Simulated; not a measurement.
## HfC (Fm-3m): free strain along [001] against strain, fitted and tested on a withheld row

The database entry behind the starting cell differs from later determinations by our own check (about 0.2 % long), so it need not match the best structure at ambient conditions.

System: HfC (Fm-3m), 1 C and 1 Hf in the cell. From the study “HfC (Fm-3m) under biaxial strain in the (001) plane”.

Method: DFT LDA, scalar-relativistic, plane waves, PAW; PAW set soft_1. Settings shared by all rows: cutoff 420 eV. Spin-orbit coupling is left out, which can matter for the heavy elements here. The PAW files were made for PBE; the program adapts parts of them to the functional of the run, but their partial waves stay those of PBE, an approximation that was not tested in this session. Only the zone centre was solved, so an instability at another wavevector cannot show here.

Stress is positive in compression; energies are extrapolated to zero smearing, and E0 is that at rest; the edges not held and the atoms are relaxed in each cell; all runs use 16×16×16 k points and Methfessel-Paxton smearing of 0.2 eV.

Computed values, one withheld:

```
strain (%)  free strain along [001] (%)
        -4                            ?
        -3                        1.182
        -2                        0.791
        -1                        0.396
         0                        0.000
         1                       -0.381
         2                       -0.744
         3                       -1.089
         4                       -1.422
```

What free strain along [001] should the row at strain = -4 % hold? Fit a suitable law to the other rows.

**Law.** A free edge answers a strain in proportion at first, so a cubic holds the ratio and its change. In symbols, y = c0 + c1 x + c2 x² + c3 x³, both in %, with free strain along [001] in %.

**Fit.** Least squares on 8 rows gives c0 = 0.0031558, c1 = -0.38627, c2 = 0.0046623 and c3 = 7.4495e-4.

```
strain (%)  computed      fit  computed − fit
        -3     1.182   1.1838         -0.0018
        -2     0.791   0.7884          0.0026
        -1     0.396   0.3933          0.0027
         0     0.000   0.0032         -0.0032
         1    -0.381  -0.3777         -0.0033
         2    -0.744  -0.7448          0.0008
         3    -1.089  -1.0936          0.0046
         4    -1.422  -1.4197         -0.0023
```

At zero strain the ratio is −c1 = 0.386, which for a (001) plane of a cubic crystal is 2 C12/C11.

**Prediction.** At strain = -4 % the law predicts 1.5752 %. The computed value is 1.574 %, 0.0012 below the prediction (0.1 % of it). The row lies beyond the fitted rows, so this is an extrapolation. The miss is smaller than the rms residual of the fit, 0.0029.

Wall times in the study that this comes from, which may hold more runs than are used here (LDA, HfC, 2 atoms, cutoff 420 eV), all on 4 threads of Arm Neoverse V1, shared host:

| run | k-mesh | runs | wall time |
| --- | --- | --- | --- |
| cell relaxation | 8×8×8 | 1 | 2.1 s |
| cell relaxation | 16×16×16 | 10 | 3.2 to 17 s each |
| DFPT phonons | 16×16×16 | 9 | 16 to 40 s each |

[Logs are printed without paths, hosts, clocks, repeated set-up lines and the standing remarks that a program may print on its own settings, such as how far it seeks lower states.]

[Hosts, paths, dates, database ids (printed as entryN), source tags and the programs' standing remarks are cut or masked in the printed files.]
